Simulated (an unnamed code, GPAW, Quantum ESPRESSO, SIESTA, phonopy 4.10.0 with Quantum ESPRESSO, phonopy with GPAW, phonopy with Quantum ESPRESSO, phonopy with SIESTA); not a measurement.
## ZrN (Fm-3m): modes at Γ in several programs

Aim: the zone-centre modes of ZrN (Fm-3m) from the forces on displaced atoms, in more than one program.

Program: Quantum ESPRESSO 7.5. Level of theory: DFT LDA, plane waves, GBRV ultrasoft pseudopotentials (first level). Results are calculated unless marked as measured.

### Step 1. The structure

The structure is cubic, space group Fm-3m (No. 225). Conventional cell: a = 4.578 Å, b = 4.578 Å, c = 4.578 Å, α = 90.00°, β = 90.00°, γ = 90.00°. Nearest to Zr lie 6 N at 2.29 Å. Nearest to N lie 6 Zr at 2.29 Å. Farther neighbours and most contacts between anions are not listed.

### Step 2. A first look

A cheap run with smearing and empty bands tells whether the crystal has a gap, which sets the smearing width and the k meshes later on.

This step: DFT LDA, scalar-relativistic, plane waves, PAW; PAW set soft_1 (unnamed code).

input.yaml

```yaml
crystal:
  lattice:
    - [0.0, 2.289, 2.289]
    - [2.289, 0.0, 2.289]
    - [2.289, 2.289, 0.0]
  atoms:
    - { symbol: Zr, position: [0.5, 0.5, 0.5] }
    - { symbol: "N", position: [0.0, 0.0, 0.0] }
kpoints:
  mp_grid: { grid: [6, 6, 6] }
hamiltonian:
  xc: lda
  pseudopotentials: { kind: paw, paw: { folder: soft_1 }, xc_functional: pbe }
scf:
  occupations: { method: gaussian, width: 0.1 }
output:
  forces: true
  stress: true
  eigenvalues: true
```

Run with:

```bash
$ dft run input.yaml --threads 4 --pin off --max-ram 9216MiB --backend cpu --events-out ev --progress --plain --runs-dir out
```

Numbers of over 12 decimals in the logs are rounded to 6 here.

Output:

```text
Engine: dft, aarch64-unknown-linux-gnu
Pseudopotentials: kind: paw
Pseudopotential: Zr, paw, valence charge 12, recommended cutoff 420 eV (normal), soft_1/Zr.paw
Pseudopotential: N, paw, valence charge 5, recommended cutoff 420 eV (normal), soft_1/N.paw
Functional definition: SPW92
  exchange = slater_x
  correlation = pw_c
Crystal: 2 atoms, lattice volume = 23.987 Å³
Basis set: ecut = 420 eV, 459 PW (Γ)
Bands: 13, of which v1, the nominal top of the filled ones, is band 9 counted from 1 (8 counted from 0)
Symmetry: 48 space group operations
Space group: Fm-3m (ITA 225), of the structure as read, at distance tolerance 2.9e-5 Å
k-points: 16 of 216
Non-local potential: Zr, projectors of the file, l = 0: 3, l = 1: 2, l = 2: 2, l = 3: 1
Non-local potential: N, projectors of the file, l = 0: 2, l = 1: 2, l = 2: 1
PAW form: soft (Blöchl's): semilocal exchange-correlation on the pseudo side does not see the compensation charge
[...]
E_ewald      = -1424.252699
  E_core_change = 0.450444  (= ΣΔE_core)
  E_smearing   = -0.002536  (= −TS)
  E_closure    = 0.000000  (closes the sum)
  Σ components = -4455.366874   (vs F -4455.366874, Δ=0.00e0)
--- Forces (eV/Å), atoms counted from 1 ---
  atom   1  Zr     0.00000000    -0.00000000    -0.00000000
  atom   2  N     -0.00000000     0.00000000    -0.00000000
  max |Σ_I F_I| component: 2.44e-29 eV/Å
--- Stress (GPa, compression-positive) ---
       -9.332438       0.000000      -0.000000
        0.000000      -9.332438       0.000000
        0.000000      -0.000000      -9.332438
  P = ⅓ Tr σ = -9.3324 GPa (-93.324 kbar)
--- Band table (eV; the first three rows and the last of 16) ---
  k-point 0: bands = [... 5 lower, 14.7887, 14.7887, 14.7887, 16.9666, 16.9666, 16.9666, 18.9649, 18.9649]
  k-point 1: bands = [... 5 lower, 13.0250, 13.5860, 13.5860, 17.5350, 17.7046, 17.7046, 20.6894, 20.6894]
  k-point 2: bands = [... 5 lower, 10.7303, 12.2092, 12.2092, 18.7891, 19.3584, 19.3584, 23.2132, 23.5557]
  k-point 15: bands = [... 5 lower, 12.4717, 12.7333, 12.8355, 16.7377, 20.1079, 21.9453, 21.9826, 23.1518]
[key lines of the parts left out:]
SCF converged after 6 iterations
Free energy (F): -4455.366874 eV
Fermi energy:    17.570504 eV
```

It took 0.32 s on 4 threads of Arm Neoverse V1, shared host; peak memory 0.25 GiB.

Worked out from the results:

```yaml
pressure: -9.332 GPa
volume_per_atom: 11.99 Å³
gap_on_the_k_mesh: 0 eV
```

No gap opens on this mesh, so smearing is kept; the start stands at -9.3 GPa.

### Step 3. The level's own cell, Quantum ESPRESSO LDA

A level has its own equilibrium cell, which is sought here; levels that aren't relaxed below take the first one's cell. Plane waves with GBRV ultrasoft potentials: the basis doesn't move with the atoms and converges with the cutoff.

This step: DFT LDA, plane waves, GBRV ultrasoft pseudopotentials (Quantum ESPRESSO 7.5).

relax.py

```python
import os
import numpy as np
from ase.io import read, write
from ase.calculators.espresso import Espresso, EspressoProfile
from ase.constraints import FixSymmetry
from ase.optimize import BFGS
from ase.filters import FrechetCellFilter

def calculator(label):
    return Espresso(profile=EspressoProfile(command='mpirun -n 4 pw.x -nk 4', pseudo_dir=os.path.abspath('pseudo')), directory=label,
                    pseudopotentials={'Zr': 'Zr.upf', 'N': 'N.upf'}, kpts=(16, 16, 16),
                    input_data=dict(ecutwfc=61.0, ecutrho=366.0, occupations='smearing', smearing='fd', degauss=0.00735, conv_thr=1e-10,
                                    mixing_beta=0.7, electron_maxstep=200, tprnfor=True, tstress=True))

atoms = read('POSCAR')
atoms.set_constraint(FixSymmetry(atoms, symprec=1e-3))
atoms.calc = calculator('relax')
opt = BFGS(FrechetCellFilter(atoms), trajectory='relax.traj')
if not opt.run(fmax=0.002, steps=80):
    raise RuntimeError('relaxation not converged')
print('cell', atoms.cell.cellpar().round(4), 'volume per atom', round(atoms.get_volume() / len(atoms), 4))
```

POSCAR

```
Zr N 
 1.0000000000000000
     0.0000000000000000    2.2890000000000001    2.2890000000000001
     2.2890000000000001    0.0000000000000000    2.2890000000000001
     2.2890000000000001    2.2890000000000001    0.0000000000000000
 Zr  N  
   1   1
Direct
  0.5000000000000000  0.5000000000000000  0.5000000000000000
  0.0000000000000000  0.0000000000000000 -0.0000000000000000
```

Run with:

```bash
$ python relax.py
```

Output:

```text
[clock times left out]
Step          Energy          fmax
BFGS:    0    -1629.203159        0.682296
BFGS:    1    -1629.218758        0.401682
BFGS:    2    -1629.226516        0.016876
BFGS:    3    -1629.226551        0.000404
cell [ 3.1999  3.1999  3.1999 60.     60.     60.    ] volume per atom 11.5842
```

Step by step:

| step | energy less that of the first step (eV) | volume (Å³) |
| --- | --- | --- |
| 1 | 0.0000 | 23.99 |
| 2 | -0.0156 | 23.64 |
| 3 | -0.0234 | 23.15 |
| 4 | -0.0234 | 23.17 |

| conventional cell, symmetrised | before | after | change |
| --- | --- | --- | --- |
| a (Å) | 4.578 | 4.525 | -1.2 % |
| b (Å) | 4.578 | 4.525 | -1.2 % |
| c (Å) | 4.578 | 4.525 | -1.2 % |
| volume (Å³/atom) | 11.99 | 11.58 | -3.4 % |

Final coordinates:

```xyz
2
Lattice="0.0000 2.2627 2.2627 2.2627 0.0000 2.2627 2.2627 2.2627 0.0000" Properties=species:S:1:pos:R:3 pbc="T T T"
Zr    2.2627    2.2627    2.2627
N     0.0000    0.0000    0.0000
```

Worked out from the results:

| Quantity | Value |
| --- | --- |
| volume per atom | 11.58 Å³ |

The cutoff is raised for this step, since the stress converges more slowly than the forces and a low one would shrink the cell.

### Step 4. Forces on displaced atoms, Quantum ESPRESSO LDA (own cell)

At the zone centre all cells move alike, so single atoms of the unit cell are moved, by 0.02 Å along the few directions that symmetry leaves unlike.

forces.py

```python
import os
import numpy as np
from ase.io import read, write
from ase.calculators.espresso import Espresso, EspressoProfile
from glob import glob

def calculator(label):
    return Espresso(profile=EspressoProfile(command='mpirun -n 4 pw.x -nk 4', pseudo_dir=os.path.abspath('pseudo')), directory=label,
                    pseudopotentials={'Zr': 'Zr.upf', 'N': 'N.upf'}, kpts=(16, 16, 16),
                    input_data=dict(ecutwfc=45.0, ecutrho=270.0, occupations='smearing', smearing='fd', degauss=0.00735, conv_thr=1e-10,
                                    mixing_beta=0.7, electron_maxstep=200, tprnfor=True, tstress=False))

forces = []
for name in sorted(glob('POSCAR-*')):
    atoms = read(name, format='vasp')
    atoms.calc = calculator(name.replace('POSCAR', 'disp'))
    forces.append(atoms.get_forces())
    print(name, 'energy', round(atoms.get_potential_energy(), 6), 'eV  largest force', round(float(abs(forces[-1]).max()), 5), 'eV/A', flush=True)
np.save('forces.npy', np.array(forces))
```

POSCAR

```
Zr N 
 1.0000000000000000
     0.0000000000000000    2.2626724000000009    2.2626723999999996
     2.2626723999999991    0.0000000000000000    2.2626723999999996
     2.2626723999999991    2.2626724000000009    0.0000000000000000
 Zr  N  
   1   1
Direct
  0.5000000000000000  0.5000000000000000  0.5000000000000000
  0.0000000000000000  0.0000000000000000  0.0000000000000000
```

displace.py

```python
import phonopy
from phonopy.interface.calculator import read_crystal_structure, write_supercells_with_displacements

cell, info = read_crystal_structure('POSCAR', interface_mode='vasp')
ph = phonopy.Phonopy(cell, supercell_matrix=[1, 1, 1], primitive_matrix='P')
ph.generate_displacements(distance=0.02)
write_supercells_with_displacements('vasp', ph.supercell, ph.supercells_with_displacements)
ph.save('phonopy_disp.yaml')
print(len(ph.supercells_with_displacements), 'displaced supercells of', len(ph.supercell), 'atoms')
```

Run with:

```bash
$ python displace.py
$ python forces.py
```

Output:

```text
POSCAR-001 energy -1629.216929 eV  largest force 0.1659 eV/A
POSCAR-002 energy -1629.216931 eV  largest force 0.16592 eV/A
```

The largest force component is 0.17 eV/Å. The forces are taken at 45 Ry, well under the cutoff of the relaxation, so they carry a larger basis error.

### Step 5. From forces to phonons, Quantum ESPRESSO LDA (own cell)

Forces over shifts give the constants, symmetry fills in the rest, and the drift of the forces is removed so that the acoustic modes vanish at Γ.

phonons.py

```python
import numpy as np
import phonopy

ph = phonopy.load('phonopy_disp.yaml', produce_fc=False, is_nac=False)
f = np.load('forces.npy')
ph.forces = f - f.mean(axis=1, keepdims=True)
ph.produce_force_constants()
ph.symmetrize_force_constants()
ph.run_qpoints([[0, 0, 0]])
print('THz', np.round(ph.qpoints.frequencies[0], 3))
ph.set_irreps([0, 0, 0], degeneracy_tolerance=0.05)
ph.show_irreps()
```

Run with:

```bash
$ python phonons.py
```

Output:

```text
THz [-0.     0.     0.    15.367 15.367 15.367]

-------------------------------
  Irreducible representations
-------------------------------
q-point: [0. 0. 0.]
Point group: m-3m
Point group at q-point: m-3m

Original rotation matrices:

     1         2         3         4         5         6
 --------  --------  --------  --------  --------  --------
  1  0  0  -1  0  0   1  1  1  -1 -1 -1   0  1  0   0 -1  0
  0  1  0   0 -1  0   0  0 -1   0  0  1   1  0  0  -1  0  0
  0  0  1   0  0 -1  -1  0  0   1  0  0  -1 -1 -1   1  1  1

     7         8         9        10        11        12
 --------  --------  --------  --------  --------  --------
  0  0 -1   0  0  1  -1 -1 -1   1  1  1   0 -1  0   0  1  0
  1  1  1  -1 -1 -1   0  0  1   0  0 -1  -1  0  0   1  0  0
  0 -1  0   0  1  0   0  1  0   0 -1  0   0  0 -1   0  0  1

    13        14        15        16        17        18
 --------  --------  --------  --------  --------  --------
  0  0  1   0  0 -1  -1  0  0   1  0  0   0  0  1   0  0 -1
 -1 -1 -1   1  1  1   0 -1  0   0  1  0   1  0  0  -1  0  0
  1  0  0  -1  0  0   1  1  1  -1 -1 -1   0  1  0   0 -1  0

    19        20        21        22        23        24
 --------  --------  --------  --------  --------  --------
 -1  0  0   1  0  0  -1 -1 -1   1  1  1   0 -1  0   0  1  0
  1  1  1  -1 -1 -1   0  1  0   0 -1  0   0  0 -1   0  0  1
  0  0 -1   0  0  1   1  0  0  -1  0  0   1  1  1  -1 -1 -1

    25        26        27        28        29        30
 --------  --------  --------  --------  --------  --------
  0  1  0   0 -1  0   0  0 -1   0  0  1   1  0  0  -1  0  0
 -1 -1 -1   1  1  1   0 -1  0   0  1  0   0  0  1   0  0 -1
  0  0  1   0  0 -1  -1  0  0   1  0  0  -1 -1 -1   1  1  1

    31        32        33        34        35        36
 --------  --------  --------  --------  --------  --------
  1  1  1  -1 -1 -1   0  1  0   0 -1  0   0  0 -1   0  0  1
[...]
37        38        39        40        41        42
 --------  --------  --------  --------  --------  --------
[...]
43        44        45        46        47        48
 --------  --------  --------  --------  --------  --------
[...]
Transformation matrix:

 0.000  0.500  0.500
 0.500  0.000  0.500
 0.500  0.500  0.000

Rotation matrices after transformation matrix:

     E         i        C4        S4       C4^2       sgh
 --------  --------  --------  --------  --------  --------
[...]
C4        S4       C4^2       sgh       C2        sgd
 --------  --------  --------  --------  --------  --------
[...]
C4^2       sgh       C2        sgd       C3        S6
 --------  --------  --------  --------  --------  --------
[...]
C2        sgd       C3        S6        C4        S4
 --------  --------  --------  --------  --------  --------
[...]
C3        S6        C2        sgd       C3        S6
 --------  --------  --------  --------  --------  --------
[...]
C4        S4        C3        S6        C4        S4
 --------  --------  --------  --------  --------  --------
[...]
0  1  0   0 -1  0   0  0  1   0  0 -1   0  0  1   0  0 -1
  1  0  0  -1  0  0   1  0  0  -1  0  0   0 -1  0   0  1  0

    C3        S6        C2        sgd       C3        S6
 --------  --------  --------  --------  --------  --------
  0 -1  0   0  1  0  -1  0  0   1  0  0   0 -1  0   0  1  0
  0  0  1   0  0 -1   0  0  1   0  0 -1   0  0 -1   0  0  1
 -1  0  0   1  0  0   0  1  0   0 -1  0   1  0  0  -1  0  0

    C2        sgd       C3        S6        C4        S4
 --------  --------  --------  --------  --------  --------
 -1  0  0   1  0  0   0  1  0   0 -1  0   1  0  0  -1  0  0
  0  0 -1   0  0  1   0  0 -1   0  0  1   0  0 -1   0  0  1
  0 -1  0   0  1  0  -1  0  0   1  0  0   0  1  0   0 -1  0

Character table:

  1 (  -0.000): T1u
    ( 3,   0.0) ( 3, 180.0) ( 1,   0.0) ( 1, 180.0) ( 1, 180.0) ( 1,   0.0)
    ( 1,   0.0) ( 1, 180.0) ( 1, 180.0) ( 1,   0.0) ( 1, 180.0) ( 1,   0.0)
    ( 1, 180.0) ( 1,   0.0) ( 1, 180.0) ( 1,   0.0) ( 0,   0.0) ( 0,   0.0)
    ( 1, 180.0) ( 1,   0.0) ( 0,   0.0) ( 0,   0.0) ( 1,   0.0) ( 1, 180.0)
    ( 0,   0.0) ( 0,   0.0) ( 1, 180.0) ( 1,   0.0) ( 0,   0.0) ( 0,   0.0)
    ( 1,   0.0) ( 1, 180.0) ( 0,   0.0) ( 0,   0.0) ( 1,   0.0) ( 1, 180.0)
    ( 0,   0.0) ( 0,   0.0) ( 1, 180.0) ( 1,   0.0) ( 0,   0.0) ( 0,   0.0)
    ( 1, 180.0) ( 1,   0.0) ( 0,   0.0) ( 0,   0.0) ( 1,   0.0) ( 1, 180.0)

  4 (  15.367): T1u
    ( 3,   0.0) ( 3, 180.0) ( 1,   0.0) ( 1, 180.0) ( 1, 180.0) ( 1,   0.0)
    ( 1,   0.0) ( 1, 180.0) ( 1, 180.0) ( 1,   0.0) ( 1, 180.0) ( 1,   0.0)
    ( 1, 180.0) ( 1,   0.0) ( 1, 180.0) ( 1,   0.0) ( 0,   0.0) ( 0,   0.0)
    ( 1, 180.0) ( 1,   0.0) ( 0,   0.0) ( 0,   0.0) ( 1,   0.0) ( 1, 180.0)
    ( 0,   0.0) ( 0,   0.0) ( 1, 180.0) ( 1,   0.0) ( 0,   0.0) ( 0,   0.0)
    ( 1,   0.0) ( 1, 180.0) ( 0,   0.0) ( 0,   0.0) ( 1,   0.0) ( 1, 180.0)
    ( 0,   0.0) ( 0,   0.0) ( 1, 180.0) ( 1,   0.0) ( 0,   0.0) ( 0,   0.0)
    ( 1, 180.0) ( 1,   0.0) ( 0,   0.0) ( 0,   0.0) ( 1,   0.0) ( 1, 180.0)
```

Worked out from the results:

```
highest optical zone-centre mode (no LO-TO term) : 512.6 cm⁻¹
lowest optical zone-centre mode                  : 512.6 cm⁻¹
```

No LO-TO term; unit eigenvectors of the mass-weighted matrix. Modes at Γ, with each element's share of the kinetic energy:

| mode | frequency (cm⁻¹) | symmetry | Zr % | N % |
| --- | --- | --- | --- | --- |
| 1 | 0.0 | T1u | 87 | 13 |
| 2 | 0.0 | T1u | 87 | 13 |
| 3 | 0.0 | T1u | 87 | 13 |
| 4 | 512.6 | T1u | 13 | 87 |
| 5 | 512.6 | T1u | 13 | 87 |
| 6 | 512.6 | T1u | 13 | 87 |

Displacements in mode 6 (512.6 cm⁻¹), the largest set to 1:
```
Zr1  0.00  0.00 -0.15
N2   0.00  0.00  1.00
```

The lowest optical mode at Γ lies at 513 cm⁻¹.

### Step 6. The level's own cell, GPAW LDA

A level has its own equilibrium cell, which is sought here; levels that aren't relaxed below take the first one's cell. Plane waves don't move with the atoms and converge with the cutoff; the PAW setups add fixed atomic parts.

This step: DFT LDA, scalar-relativistic, plane waves, GPAW PAW setups (GPAW 26.7.0).

relax.py

```python
import os
import numpy as np
from ase.io import read, write
from gpaw import GPAW, PW, FermiDirac
from ase.constraints import FixSymmetry
from ase.optimize import BFGS
from ase.filters import FrechetCellFilter

def calculator(label):
    return GPAW(mode=PW(850), xc='LDA', kpts={'size': (16, 16, 16), 'gamma': True}, occupations=FermiDirac(0.1),
                convergence={'forces': 1e-4, 'density': 1e-7}, maxiter=200, txt=label + '.txt')

atoms = read('POSCAR')
atoms.set_constraint(FixSymmetry(atoms, symprec=1e-3))
atoms.calc = calculator('relax')
opt = BFGS(FrechetCellFilter(atoms), trajectory='relax.traj')
if not opt.run(fmax=0.002, steps=80):
    raise RuntimeError('relaxation not converged')
print('cell', atoms.cell.cellpar().round(4), 'volume per atom', round(atoms.get_volume() / len(atoms), 4))
```

POSCAR is that of step 4.

Run with:

```bash
$ mpirun -n 4 gpaw python relax.py
```

Output:

```text
[clock times left out]
Step          Energy          fmax
BFGS:    0      -21.504859        0.194178
BFGS:    1      -21.505951        0.110912
BFGS:    2      -21.506303        0.001141
cell [ 3.1896  3.1896  3.1896 60.     60.     60.    ] volume per atom 11.4723
cell [ 3.1896  3.1896  3.1896 60.     60.     60.    ] volume per atom 11.4723
cell [ 3.1896  3.1896  3.1896 60.     60.     60.    ] volume per atom 11.4723
cell [ 3.1896  3.1896  3.1896 60.     60.     60.    ] volume per atom 11.4723
```

Relaxation path:

| step | energy less that of the first step (eV) | volume (Å³) |
| --- | --- | --- |
| 1 | 0.0000 | 23.17 |
| 2 | -0.0011 | 23.07 |
| 3 | -0.0014 | 22.94 |

| conventional cell, symmetrised | before | after | change |
| --- | --- | --- | --- |
| a (Å) | 4.525 | 4.511 | -0.3 % |
| b (Å) | 4.525 | 4.511 | -0.3 % |
| c (Å) | 4.525 | 4.511 | -0.3 % |
| volume (Å³/atom) | 11.58 | 11.47 | -1.0 % |

The relaxed structure:

```cif
data_structure
_symmetry_space_group_name_H-M 'P 1'
_symmetry_Int_Tables_number 1
_cell_length_a 3.1896
_cell_length_b 3.1896
_cell_length_c 3.1896
_cell_angle_alpha 60.000
_cell_angle_beta 60.000
_cell_angle_gamma 60.000
_cell_volume 22.94
loop_
_atom_site_label
_atom_site_type_symbol
_atom_site_fract_x
_atom_site_fract_y
_atom_site_fract_z
_atom_site_occupancy
Zr1 Zr 0.50000 0.50000 0.50000 1
N2 N 0.00000 0.00000 0.00000 1
```

Numbers from this step:

| Property | Result |
| --- | --- |
| volume per atom | 11.47 Å³ |

Its volume is 1.0 % below that of the first level. The cutoff is raised for this step, since the stress converges more slowly than the forces and a low one would shrink the cell.

### Step 7. Forces on displaced atoms, GPAW LDA (own cell)

forces.py

```python
import os
import numpy as np
from ase.io import read, write
from gpaw import GPAW, PW, FermiDirac
from glob import glob
from ase.parallel import parprint, world

def calculator(label):
    return GPAW(mode=PW(650), xc='LDA', kpts={'size': (16, 16, 16), 'gamma': True}, occupations=FermiDirac(0.1),
                convergence={'forces': 1e-4, 'density': 1e-7}, maxiter=200, txt=label + '.txt')

forces = []
for name in sorted(glob('POSCAR-*')):
    atoms = read(name, format='vasp')
    atoms.calc = calculator(name.replace('POSCAR', 'disp'))
    forces.append(atoms.get_forces())
    parprint(name, 'energy', round(atoms.get_potential_energy(), 6), 'eV  largest force', round(float(abs(forces[-1]).max()), 5), 'eV/A', flush=True)
if world.rank == 0:
    np.save('forces.npy', np.array(forces))
```

POSCAR

```
Zr N 
 1.0000000000000000
     0.0000000000000000    2.2553656000000006    2.2553656000000002
     2.2553655999999997    0.0000000000000000    2.2553655999999997
     2.2553655999999997    2.2553656000000002    0.0000000000000000
 Zr  N  
   1   1
Direct
  0.4999999999999999  0.5000000000000001  0.4999999999999999
  0.0000000000000000  0.0000000000000000 -0.0000000000000000
```

displace.py is that of step 4.

Run with:

```bash
$ python displace.py
$ mpirun -n 4 gpaw python forces.py
```

Output:

```text
POSCAR-001 energy -21.40371 eV  largest force 0.16466 eV/A
POSCAR-002 energy -21.40371 eV  largest force 0.16467 eV/A
```

Numbers from this step:

| Item | Value |
| --- | --- |
| net force left over, by displaced cell | 0, 1.00e-5 eV/Å |

The largest force component is 0.16 eV/Å. The forces are taken at 650 eV, well under the cutoff of the relaxation, so they carry a larger basis error.

(Part 1 of 2 ends here.)

[Host names and launcher messages were left out of these logs when they were recorded.]

[Logs are printed without paths, hosts, clocks, repeated set-up lines and the standing remarks that a program may print on its own settings, such as how far it seeks lower states.]

[Hosts, paths, dates, database ids (printed as entryN), source tags and the programs' standing remarks are cut or masked in the printed files.]
